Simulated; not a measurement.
# Angle-resolved view of trilayer T-NiO2, part 5 of 5

Aim: the bands that angle-resolved photoemission would see on trilayer T-NiO2, and the vacuum level.

DFT, PBEsol+U, plane-wave PAW, default files, scalar-relativistic (the session's first sound run).

So far, gap on the k-mesh (eV): step 3 (relaxation, PBEsol+U) 1.37; step 5 (with LDA, LDA+U) 1.32; step 6 (constant-energy maps, PBEsol+U) 1.37.

## (7) Other settings

This step: DFT, PBEsol+U, plane-wave PAW, default files, scalar-relativistic; changed: basis.ecutwfc = "250 eV", kpoints.mp_grid.shift = [0.5, 0.5, 0.0].

Other settings are tried.

Input file input.yaml:

```yaml
crystal:
  lattice:
    - [2.7987818651, 3.0e-10, 0.0]
    - [-1.3993909328, 2.4238161947, 0.0]
    - [0.0, 0.0, 26.1396347013]
  atoms:
    - { symbol: O, position: [0.6666666667, 0.3333333333, 0.7010500762] }
    - { symbol: Ni, position: [0.0, 0.0, 0.6652057759], spin: 1.0 }
    - { symbol: O, position: [0.3333333333, 0.6666666667, 0.6294926125] }
    - { symbol: O, position: [0.6666666667, 0.3333333333, 0.5357197952] }
    - { symbol: Ni, position: [0.0, 0.0, 0.5], spin: 1.0 }
    - { symbol: O, position: [0.3333333333, 0.6666666667, 0.4642802048] }
    - { symbol: O, position: [0.6666666667, 0.3333333333, 0.3705073875] }
    - { symbol: Ni, position: [0.0, 0.0, 0.3347942241], spin: 1.0 }
    - { symbol: O, position: [0.3333333333, 0.6666666667, 0.2989499238] }
magnetization:
  spin_polarized: true
kpoints:
  mp_grid: { grid: [12, 12, 1], shift: [0.5, 0.5, 0.0] }
scf:
  occupations: { method: fermi_dirac, width: 0.02 }
  n_extra_bands: 9
hamiltonian:
  xc: pbesol
  pseudopotentials: { kind: paw }
  hubbard: [{ species: Ni, l: d, u_eff: 6.2 }]
output:
  forces: true
  write_potential: true
  volumetric_format: []
  dos:
    projected: true
    de: 0.05
    e_range: [-30, 12]
    method: { smearing: { sigma: 0.12, scheme: gaussian } }
basis:
  ecutwfc: "250 eV"
```

Run with:

```
$ dft run input.yaml --threads 8 --pin off --max-ram 20480MiB --backend cpu --events-out ev --progress --plain --runs-dir out
```

Numbers of over 12 decimals in the logs are rounded to 6 here.

Output:

```text
Warning: basis.ecutwfc = 250 eV is below the records' recommended 420 eV, and the density's cutoff is lower with it unless basis.ecutrho_ratio is high enough to keep the records' density cutoff: compare with a run at a higher cutoff
Warning: crystal.symmetry: narrowed to the stabiliser of the k-point mesh — unitary ops 12 → 4; excluded 8 operations that carry a point of the 12×12×1 mesh (shift [0.5, 0.5, 0]) off the mesh (the run samples exactly the mesh kpoints.mp_grid names, as under crystal.symmetry.detect: false, and its converged state has the mesh's symmetry, not the crystal's; ε∞, the Born charges and the force constants of a linear response (`dielectric:` by the response, `phonons.method: dfpt`) are averaged over those of the crystal's operations that the state keeps within a tolerance, where `mesh_tensors`, `unaveraged_element` or `gamma_mean_max_change_ev_ang2` stands beside them; [rest of the remark cut]
[...]
Crystal: 9 atoms, lattice volume = 177.324 Å³
Basis set: ecut = 250 eV, 1627 PW (Γ), exchange–correlation on 30×30×270 points (8 copies of the dense FFT grid, shifted against one another)
Bands: 54, of which v1, the nominal top of the filled ones, is band 45 counted from 1 (44 counted from 0)
Symmetry: 4 space group operations
k-points: 42 of 144
[...]
Starting moments: Σ|m| = 3 μB on 3 of 9 sites
[...]
SCF iter   1: F=—  HF=-20740.995831 eV  |F-HF|=—  |Δ(HF+E_count)|=         —  Δρ=6.63e-2 (↑6.63e-2 ↓4.93e-2)  dr2=4.91e0  dr2_m=2.25e0  M=0.096 μB ∫|m|=2.002 μB  β_m=0.30  ethr=3.10e-3  ⟨swp⟩=8.3  Hψ=18503  notcnv=0
[...]
SCF iter  28: F=-20744.337009 eV  HF=-20744.337009 eV  |F-HF|=1.64e-8  |Δ(HF+E_count)|=   9.40e-8  Δρ=1.43e-6 (↑1.43e-6 ↓1.29e-6)  dr2=1.09e-8  dr2_m=3.80e-11  M=0.000 μB ∫|m|=0.000 μB  ethr=6.63e-11  ⟨swp⟩=9.0  Hψ=31325  notcnv=0
SCF 1 converged in 28 iterations: F = -20744.337009 eV  dr2 = 1.09e-8
[...]
SCF converged after 28 iterations
Magnetization: 0.0000 μB (45.0000 up, 45.0000 down)
Absolute magnetization: 0.0001 μB (∫|ρ↑−ρ↓|, with the PAW one-centre terms)
[...]
Per-site moments (μB) at R_I (Å): [(8.006876439696448e-6, 0.770497), (-1.7112618668005567e-5, 0.769789), (7.485145770813915e-6, 0.769789), (-5.93418682415461e-6, 0.769825), (1.3652992542809015e-5, 0.769825), (-5.934186824198995e-6, 0.769825), (7.485145770809499e-6, 0.769789), (-1.711261866797253e-5, 0.769789), (8.006876439712285e-6, 0.770497)]
Free energy (F): -20744.337009 eV
[...]
Internal energy: -20744.337009 eV  (E = F + TS)
E sigma→0 (E₀):  -20744.337009 eV
Fermi energy:    0.183038 eV
[...]
--- Forces (eV/Å), atoms counted from 1 ---
  atom   1  O     -0.00350183     0.00202178    -0.25208977
  atom   2  Ni    -0.00027394     0.00015816     0.10137601
  atom   3  O      0.00340694    -0.00196700     0.25518274
  atom   4  O     -0.00376951     0.00217633    -0.23810574
  atom   5  Ni    -0.00000000    -0.00000000     0.00000000
  atom   6  O      0.00376951    -0.00217633     0.23810574
  atom   7  O     -0.00340694     0.00196700    -0.25518274
  atom   8  Ni     0.00027394    -0.00015816    -0.10137601
  atom   9  O      0.00350183    -0.00202178     0.25208977
  max |Σ_I F_I| component: 5.55e-17 eV/Å
--- Band table (eV; the first three rows and the last of 84) ---
  k-point 0 ↑: bands = [... 41 lower, -1.1553, -1.1445, -0.7487, -0.5580, 1.8391, 1.8717, 1.8802, 1.9651, ... 5 higher]
  k-point 1 ↑: bands = [... 41 lower, -1.1573, -1.1024, -0.6403, -0.4527, 1.4520, 1.4644, 1.4887, 1.9259, ... 5 higher]
  k-point 2 ↑: bands = [... 41 lower, -1.2507, -0.9525, -0.7536, -0.5247, 0.9392, 1.0446, 1.1950, 1.8792, ... 5 higher]
  k-point 41 ↓: bands = [... 41 lower, -2.3573, -2.0263, -1.7108, -1.4502, 1.3779, 1.4653, 1.5187, 1.9926, ... 5 higher]
Occupation matrices written to <dir>
```

Run time: 11 s. Hardware: 8 threads of Arm Neoverse V1, shared host; peak memory 0.77 GiB.

Residual by cycle:

cycle, log10 residual and a bar from the least value:
```
        1        0.7 ##############################
        3       -0.1 ###########################
        6       -2.2 ####################
        8       -2.1 ####################
       11       -4.1 ##############
       13       -2.5 ###################
       16       -3.4 ################
       18       -5.1 ##########
       21       -4.7 ###########
       23       -6.1 #######
       26       -6.0 #######
       28       -8.0
```

The run finished with changed settings (basis.ecutwfc = "250 eV" and kpoints.mp_grid.shift = [0.5, 0.5, 0.0]); it serves as a test.

The two runs compared:

| quantity | this run | sound run | difference |
| --- | --- | --- | --- |
| free energy (eV) | -20744.34 | -20761.74 | 17.4 |
| energy at zero smearing (eV) | -20744.34 | -20761.74 | 17.4 |
| Fermi energy (eV) | 0.18304 | 0.31329 | -0.130 |
| absolute magnetization (μB) | 1.021e-4 | 5.327e-5 | 4.9e-5 |
| symmetry operations | 4 | 12 | -8 |
| gap on the k-mesh (eV) | 1.2556 | 1.3664 | -0.111 |
| share of occupied states in no projected shell (of the occupied states in the window) | 0.0042 | 0.005 | -8.0e-4 |
| ionisation potential, upper face (eV) | 8.4959 | 8.3764 | 0.120 |
| upper vacuum level less the lowest empty level (Kohn–Sham affinity) (eV) | 7.2403 | 7.0734 | 0.167 |
| ionisation potential, lower face (eV) | 8.4959 | 8.3764 | 0.120 |

The two runs differ clearly in the gap on the k-mesh: 1.26 eV against 1.37 eV.

## (8) Results

| Quantity | Value |
| --- | --- |
| ionisation potential | 8.38 eV |
| electron affinity (Kohn–Sham) | 7.07 eV |
| Ni 3d centre of the filled part above −10 eV, from the plotted curve, middle | -4.35 eV |

**Reading.** The valence top of trilayer T-NiO2 lies 8.38 eV below the vacuum and the lowest empty level 7.07 eV. At 21.2 eV the valence spectrum has its highest listed peaks within 10.8 eV at 0.8 eV (O 2p), 1.1 eV (O 2p), 2.5 eV (O 2p), 4.1 eV (O 2p) and 4.7 eV (O 2p). At 1486.7 eV the valence spectrum has its highest listed peaks within 13 eV at 1.7 eV (Ni 3d), 4.0 eV (Ni 3d), 4.7 eV (Ni 3d), 5.6 eV (Ni 3d) and 6.5 eV (Ni 3d), and the deeper O 2s line at 17.0 eV is higher still. The shell named is the one with most of the intensity, cross sections included, not always the one with most states there. In the main run, from 1486.7 eV towards hard X-rays the O 2s share grows by 31 points, as its cross section falls more slowly with photon energy than those of the shells it gains on. With LDA, the ionisation potential moves from 8.38 to 8.69 eV. The structure comes from a computed Materials Project entry, not from a measurement. The in-plane lattice is the parent's, not this functional's own, and band edges are sensitive to such strain. Where the k-mesh misses a band edge that the path finds, ionisation potential and affinity are moved to the path's edges (steps: bands and lda). The affinity uses the Kohn–Sham gap, which is too small, so the true affinity is lower and the true ionisation potential usually higher.

[Logs are printed without paths, hosts, clocks, repeated set-up lines and the standing remarks that a program may print on its own settings, such as how far it seeks lower states.]

[Hosts, paths, dates, database ids (printed as entryN), source tags and the programs' standing remarks are cut or masked in the printed files.]

[Maps of the electrostatic potential energy from the program leave out the sawtooth potential of an applied field or a dipole correction, so their vacuum need not be flat; work functions include it.]
